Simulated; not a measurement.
# An electron started on one Th atom in Cs2ThCl6 (P-3m1), part 2 of 2

Aim: find out whether an added electron stays on one Th atom in Cs2ThCl6 (P-3m1) by distorting the lattice there, how its energy compares with the band edge, and how the answer depends on the level of theory. The model is a cell of 54 host atoms.

Plane-wave PAW DFT, PBEsol+U; relaxation of all atoms of a supercell at fixed charge in a uniform background.

So far. Step 2 (Relaxation with the electron, PBEsol+U (6 eV)): The sizes of the moments in the atoms' spheres add to about 0.3 μB, shared by about 12 atoms in effect: the carrier has spread out.

In doubt: warnings of the run leave room for a lower electronic state (in some of the runs), so energies may not be the lowest and differences between runs may mislead.

## (3) The states that it is compared with

Its energy has a meaning only beside the cell without the carrier and the carrier left in the undistorted cell, under the same functional.

Times on 8 threads of Arm Neoverse V1, shared host:

| charge | start | kind | largest moment on one atom (μB) | time |
| --- | --- | --- | --- | --- |
| 0 | ideal sites | relaxation | - | 26 s |
| −1 | the relaxed neutral cell | single point | 0.04 | 29 s |

## (4) States in the gap, PBEsol+U (6 eV)

A single point on the relaxed atoms asks for the levels and how far each is spread.

File qm1_M1_trap.U6/input.yaml:

```yaml
crystal:
  checkpoint: "../qm1_M1_trap.U6relax.run"
  host: checkpoint
total_charge: -1
basis:
  ecutwfc: 420
  xc_grid: 2
hamiltonian:
  xc: pbesol
  hubbard: { sites: [{ species: Th, l: f, u_eff: 6.0 }] }
kpoints:
  mp_grid: { grid: [1, 1, 1] }
magnetization:
  spin_polarized: true
  initial_magnetization: 1
  spin_locking: { lock_magnetization: hard }
scf:
  occupations: { method: fixed }
  max_iter: 60
output:
  forces: true
  charged_corrections:
    epsilon: [2.98, 2.98, 2.89]
    static_epsilon: [9.92, 9.92, 7.56]
    defect_position: [0.666667, 0.333333, 0.5]
  eigenvalues: true
  eigenstates: { localisation: true }
  populations: true
  efg: {}
  write_density: true
  write_potential: true
  volumetric_format: npy
checkpoint:
  read: "../qm1_M1_trap.U6relax.run"
  write: "../qm1_M1_trap.U6.run"
  compress: false
  write_wavefunctions: true
  write_every: 100000
```

The run is started by

```bash
$ dft run input.yaml --threads 8 --pin off --max-ram 17899MiB --backend cpu --events-out ev --progress --plain --runs-dir out
```

Numbers of over 12 decimals in the logs are rounded to 6 here.

The program printed:

```text
[...]
crystal.checkpoint: the structure is that of <dir>, a `relax` run, at its step 4: its result, under pbesol at a charge of -1 e; 54 atoms read, 1 with a starting moment; crystal.structure_sha256 for this input is
[...]
Cs, Th: output.efg is read without spin–orbit coupling, which moves field gradients at and beside such atoms by some per cent and up to a factor of two; PAW files take it under magnetization.noncollinear and magnetization.spin_orbit
[...]
Crystal: 54 atoms, lattice volume = 1782.310 Å³
Basis set: ecut = 420 eV, 34841 PW (Γ), exchange–correlation on 180×180×162 points (8 copies of the dense FFT grid, shifted against one another)
Bands: 271, of which v1, the nominal top of the filled ones, is band 217 counted from 1 (216 counted from 0)
Symmetry: 1 space group operations
[...]
k-points: 1
[...]
Stability of the state it starts from, as read at its close in the collinear treatment: not read negative (Ritz values of 1 − χ₀K, real part plus size of imaginary part, from 0.84 to 1.3, by its mixing steps under no symmetry); [...]
Starting moments: Σ|m| = 1 μB on 1 of 54 sites; this step starts from the density that it was given
[...]
SCF iter   1: F=—  HF=-183655.084844 eV  |F-HF|=—  |Δ(HF+E_count)|=         —  Δρ=4.36e-7 (↑4.36e-7 ↓3.06e-7)  dr2=2.08e-8  dr2_m=3.97e-10  M=1.000 μB ∫|m|=1.124 μB  β_m=0.30  ethr=1.52e-11  ⟨swp⟩=3.5  Hψ=1341  notcnv=0
[...]
atom  30  Cs V_zz =    -1.689180   η = 0.1239   by run symmetry: allowed
[...]
atom  36  Th V_zz =   +11.559858   η = 0.1508   by run symmetry: allowed
[...]
atom  48  Cl V_zz =    +3.016554   η = 0.5676   by run symmetry: allowed
[...]
atom  51  Cl V_zz =    +3.023060   η = 0.4031   by run symmetry: allowed
[...]
atom  53  Cl V_zz =    +3.028188   η = 0.4199   by run symmetry: allowed
[...]
F Makov-Payne    = n/a  (the rows are of the electrons' constant alone; dft place-levels tells what screens the charge)
[...]
--- Band table (eV) ---
[...]
Occupation matrices written to <dir>
--- Löwdin populations: 54 sites ---
  site symbol       q [e]    m [muB]
     0     Cs      8.2132     0.0003
     1     Cs      8.2132     0.0003
  [... 3 atoms left out ...]
     5     Cs      8.2131     0.0004
  [... 5 atoms left out ...]
    11     Cl      7.3854     0.0009
  [... 1 atom left out ...]
    13     Cl      7.3869     0.0017
  [... 3 atoms left out ...]
    17     Cl      7.3866     0.0016
  [... 10 atoms left out ...]
    28     Cs      8.2132     0.0004
    29     Cs      8.2132     0.0004
  [... 5 atoms left out ...]
    35     Th     11.1629     0.1371
  [... 11 atoms left out ...]
    47     Cl      7.3850     0.0009
  [... 2 atoms left out ...]
    50     Cl      7.3871     0.0017
  [... 1 atom left out ...]
    52     Cl      7.3870     0.0016
  [... 1 atom left out ...]
  spilling = 0.003648 (of n_electrons = 433.000000)
[key lines of the parts left out:]
SCF converged after 2 iterations
Magnetization: 1.0000 μB (217.0000 up, 216.0000 down)
Free energy (F): -183655.084844 eV
Fermi energy:    7.067339 (↑ 7.067339, ↓ 2.495057) eV
```

Elapsed: 19 s, on 8 threads of Arm Neoverse V1, shared host; peak memory 2.9 GiB; 2.1 min of CPU time.

States next to the filling edge at the first k-point, on the run's own zero (eigenstates.tsv). The participation number counts the atoms that a state is spread over, of 54; bands count from 0.

| spin | band | energy (eV) | occupation | participation | largest share on | share |
| --- | --- | --- | --- | --- | --- | --- |
| down | 210 | 2.378 | 1.00 | 27.7 | Cl51 | 0.05 |
| down | 211 | 2.380 | 1.00 | 33.0 | Cl10 | 0.05 |
| down | 212 | 2.392 | 1.00 | 31.8 | Cl50 | 0.04 |
| down | 213 | 2.415 | 1.00 | 35.3 | Cl41 | 0.04 |
| down | 214 | 2.415 | 1.00 | 35.3 | Cl50 | 0.04 |
| down | 215 | 2.495 | 1.00 | 36.3 | Cl50 | 0.03 |
| down | 216 | 7.193 | 0.00 | 24.0 | Th9 | 0.08 |
| down | 217 | 7.216 | 0.00 | 24.1 | Th9 | 0.08 |
| down | 218 | 7.232 | 0.00 | 20.0 | Th7 | 0.09 |
| down | 219 | 7.373 | 0.00 | 19.1 | Th34 | 0.09 |
| down | 220 | 7.413 | 0.00 | 18.8 | Th36 | 0.09 |
| up | 211 | 2.377 | 1.00 | 34.7 | Cl10 | 0.04 |
| up | 212 | 2.388 | 1.00 | 32.2 | Cl50 | 0.04 |
| up | 213 | 2.410 | 1.00 | 35.5 | Cl41 | 0.04 |
| up | 214 | 2.411 | 1.00 | 35.4 | Cl50 | 0.04 |
| up | 215 | 2.491 | 1.00 | 36.4 | Cl50 | 0.03 |
| up | 216 | 7.067 | 1.00 | 23.7 | Th36 | 0.08 |
| up | 217 | 7.156 | 0.00 | 23.9 | Th9 | 0.08 |
| up | 218 | 7.199 | 0.00 | 19.9 | Th7 | 0.09 |
| up | 219 | 7.255 | 0.00 | 19.0 | Th36 | 0.09 |
| up | 220 | 7.331 | 0.00 | 19.1 | Th34 | 0.09 |
| up | 221 | 7.400 | 0.00 | 17.6 | Th35 | 0.10 |

Under PBEsol+U (6 eV) at the zone centre alone, the highest filled state is spin up, spread over 24 of 54 atoms, and the lowest empty one, 0.09 eV above it, is spin up, spread over 24 of 54 atoms.

Löwdin populations of the atoms near the centre, and their excess over far atoms of the same element, which can also hold differences between inequivalent host sites (the log counts sites from 0):

| atom | distance from the centre (Å) | electrons | excess |
| --- | --- | --- | --- |
| Th36 | 0.00 | 11.163 | 0.002 |
| Cl12 | 2.70 | 7.385 | 0.000 |
| Cl48 | 2.71 | 7.385 | -0.001 |
| Cl53 | 2.71 | 7.387 | 0.001 |
| Cl51 | 2.71 | 7.387 | 0.001 |
| Cl18 | 2.71 | 7.387 | 0.001 |
| Cl14 | 2.71 | 7.387 | 0.001 |
| Cs30 | 4.63 | 8.213 | 0.000 |

Spin density in the ac plane at fractional y = 0.333, through the centre, with atoms of Cs and Th and Cl within 0.45 Å of it.

Ten even steps from '0' (-1.17 × 1e-3 e/Å³) to '9' (7.74 × 1e-3 e/Å³), each cell a mean:
```
1111111111111111111246843211211111111
1111111111111111111246862011100001111
1111111111111111111223331111100100111
1111111111111111111111111111111200111
1111111111111111111111111111111111111
1111111111111111111111111111111111111
1111111111111111111111111111111111111
1111111111111111012111111111111111111
1111111111111110002001111122211111111
1111111111111111000001111145432111111
1111111111111111100011111279642111111
1111111111111111111123213436532111111
1111111111111111111247843211211111111
1111111111111111111246861011100001111
1111111111111111111223331111100100111
1111111111111111111111111111101200111
1111111111111111111111111111111111111
1111111111111111111111111111111111111
1111111111111111111111111111111111111
1111111111111111012111111111111111111
1111111111111110002101111122211111111
1111111111111111000001111145432111111
1111111111111111100011111269642111111
1111111111111111111123213336532111111
```
Columns run along a (13.1 Å), rows up along c (12.0 Å). Atoms in or near the plane, at fractional coordinates: Cs at (0.00, 0.13), Cs at (0.33, 0.37), Th at (0.67, 0.00), Cl at (0.84, 0.38), Cl at (0.49, 0.12), Cs at (0.00, 0.63), Cs at (0.33, 0.87), Th at (0.67, 0.50), Cl at (0.84, 0.88), Cl at (0.49, 0.62).

Valence density in the ac plane at fractional y = 0.333, through the centre, with atoms of Cs and Th and Cl within 0.45 Å of it. It is the smooth field of the valence electrons, not physical close to the nuclei.

Ten even steps from '0' (0.0 e/Å³) to '9' (1.6 e/Å³), each cell a mean:
```
0000000000112210000001696686212211000
0000000001356641000000257753358973100
0000000003652463100000001111398397200
0000000003652463100000000000279895100
0000000001356641000000000000024531000
0000000000012110000000000000000000000
3210000000000000011100000000000000023
5641000000000001368731000000000000356
0463000000000002794983100000000001462
4652000000000002696973123321000001365
5420000000000001256532478873100000134
1000000000000000001112784486100000000
0000000000012110000001696686212210000
0000000001456642000000257753358973100
0000000003652463100000011111398397200
0000000003652463100000000000279895100
0000000001356641000000000000024541000
0000000000012110000000000000000000000
3210000000000000011100000000000000123
5641000000000001368631000000000000356
0463000000000002794983100000000001462
4652000000000002696973123210000001365
5420000000000000256532478873100000134
1000000000000000011112784486100000000
```
Columns run along a (13.1 Å), rows up along c (12.0 Å). Atoms in or near the plane, at fractional coordinates: Cs at (0.00, 0.13), Cs at (0.33, 0.37), Th at (0.67, 0.00), Cl at (0.84, 0.38), Cl at (0.49, 0.12), Cs at (0.00, 0.63), Cs at (0.33, 0.87), Th at (0.67, 0.50), Cl at (0.84, 0.88), Cl at (0.49, 0.62).

Electrostatic potential energy in the ac plane at fractional y = 0.333, through the centre, with atoms of Cs and Th and Cl within 0.45 Å of it. With pseudopotentials it is smooth inside the atoms' cores, unlike the true potential.

Ten even steps from '0' (-49 eV) to '9' (10 eV), each cell a mean:
```
9999999999887889999987300003788899999
9999999998655568999998642247874358999
9999999997555546899999887788840015999
9999999997555546899999999999852026999
9999999998655568999999999999997789999
9999999999888889999999999999999999999
6789999999999999999999999999999999887
5568999999999999854589999999999998754
5557999999999999510158998899999998645
5457999999999999610158876678999998655
5678999999999999876787510025899999876
8999999999999999999987200002789999999
9999999999888889999987300003789999999
9999999998655568999998642247874358999
9999999997555546899999887788840015999
9999999997555546899999999999852127999
9999999998655568999999999999997789999
9999999999888889999999999999999999999
6789999999999999999999999999999999887
5468999999999999854589999999999998754
5557999999999999510158998899999998645
5457999999999999610158876678999998655
5679999999999999976787510025899999876
8999999999999999999987200002789999998
```
Columns run along a (13.1 Å; values clipped at the 3rd and 97th percentile), rows up along c (12.0 Å). Atoms in or near the plane, at fractional coordinates: Cs at (0.00, 0.13), Cs at (0.33, 0.37), Th at (0.67, 0.00), Cl at (0.84, 0.38), Cl at (0.49, 0.12), Cs at (0.00, 0.63), Cs at (0.33, 0.87), Th at (0.67, 0.50), Cl at (0.84, 0.88), Cl at (0.49, 0.62).

Uncorrected and at zero smearing, the relaxed cell lies 0.03 eV below the carrier in the undistorted cell.

No level is given here: the program refused to align this charged cell with the host.

## (5) Relaxing again with PBEsol+U (2 eV)

U goes from 6.0 to 2.0 eV, from the same distorted start, to see how the trapping follows it.

File qm1_M1_trap.U2relax/input.yaml:

```yaml
crystal:
  lattice:
    - [11.32664848, 6.53944355, 0.0]
    - [-11.32664848, 6.53944355, 0.0]
    - [0.0, 0.0, 12.031258]
  atoms:
    - { symbol: Cs, position: [0.0, 0.333333, 0.132404] }
    - { symbol: Cs, position: [0.333333, 0.0, 0.132404] }
[... 11 atom lines left out ...]
    - { symbol: Cl, position: [0.4883, 0.154967, 0.373499] }
[... 3 atom lines left out ...]
    - { symbol: Cl, position: [0.845051, 0.333316, 0.373499] }
[... 17 atom lines left out ...]
    - { symbol: Th, position: [0.666667, 0.333333, 0.5], spin: 1.0 }
[... 11 atom lines left out ...]
    - { symbol: Cl, position: [0.666684, 0.154949, 0.626501] }
[... 2 atom lines left out ...]
    - { symbol: Cl, position: [0.845033, 0.5117, 0.626501] }
[... 1 atom line left out ...]
    - { symbol: Cl, position: [0.488283, 0.333351, 0.626501] }
    - { symbol: Cl, position: [0.829279, 0.0, 0.621015] }
  host:
    repeats: [1, 1, 2]
    atoms:
      - { symbol: Cs, position: [0.0, 0.333333, 0.264809] }
      - { symbol: Cs, position: [0.333333, 0.0, 0.264809] }
      # ... 25 more atoms of the perfect host
total_charge: -1
basis:
  ecutwfc: 420
  xc_grid: 2
hamiltonian:
  xc: pbesol
  hubbard: { sites: [{ species: Th, l: f, u_eff: 2.0 }] }
kpoints:
  mp_grid: { grid: [1, 1, 1] }
magnetization:
  spin_polarized: true
  initial_magnetization: 1
  spin_locking: { lock_magnetization: hard }
scf:
  occupations: { method: fixed }
  max_iter: 60
output:
  forces: true
  charged_corrections:
    epsilon: [2.98, 2.98, 2.89]
    static_epsilon: [9.92, 9.92, 7.56]
    defect_position: [0.666667, 0.333333, 0.5]
relax:
  f_tol: 0.025
  max_steps: 60
  random_displacement: { amplitude: 0.02, seed: 2034 }
checkpoint:
  write: "../qm1_M1_trap.U2relax.run"
  compress: false
  write_wavefunctions: true
  write_every: 100000
```

The job ended after 1.9 min (8 threads; peak memory 3 GiB; 14 min of CPU time).

The relaxation took 3 steps and gained 0.30 eV from the distorted start.

From the single point at the end of this step. The sizes of the moments in the atoms' spheres add to about 0.3 μB, shared by about 13 atoms in effect: the carrier has spread out.

No level is given here: the program refused to align this charged cell with the host.

## (6) All levels of theory side by side

| level of theory | atoms | atoms that share the moment | localised | time for the trial state |
| --- | --- | --- | --- | --- |
| PBEsol+U (6 eV) | relaxed | about 12 | no | 2.4 min |
| PBEsol+U (2 eV) | relaxed | about 13 | no | 2.2 min |

## (7) What came out

| Item | Value |
| --- | --- |
| carrier localised (PBEsol+U (6 eV)) | no |
| carrier localised (PBEsol+U (2 eV)) | no |

What this shows: With PBEsol+U (6 eV) the electron did not stay localised from this start: it is shared by about 12 of the 54 atoms in effect. It spreads at every relaxed level of theory in the table. The point with the carrier in the undistorted cell ran without the search for lower states. Also tried and left out, since a run failed, ran out of time or is in doubt: PBE0 (α = 0.339). One trial site was relaxed, so another site or form can lie lower. Limits: sampling at the zone centre alone can move energies of charged and open-shell states by tenths of an eV or more in cells of this size; gap and trapping depend on the U chosen (Th f 6.0 eV); spin–orbit coupling, which can matter with heavy atoms, is left out.

[Logs are printed without paths, hosts, clocks, repeated set-up lines and the standing remarks that a program may print on its own settings, such as how far it seeks lower states.]

[Hosts, paths, dates, database ids (printed as entryN), source tags and the programs' standing remarks are cut or masked in the printed files.]

[For some hosts the program warned that the k-mesh of the response run may be too coarse for force constants and the static dielectric constant; such warnings are not shown here.]
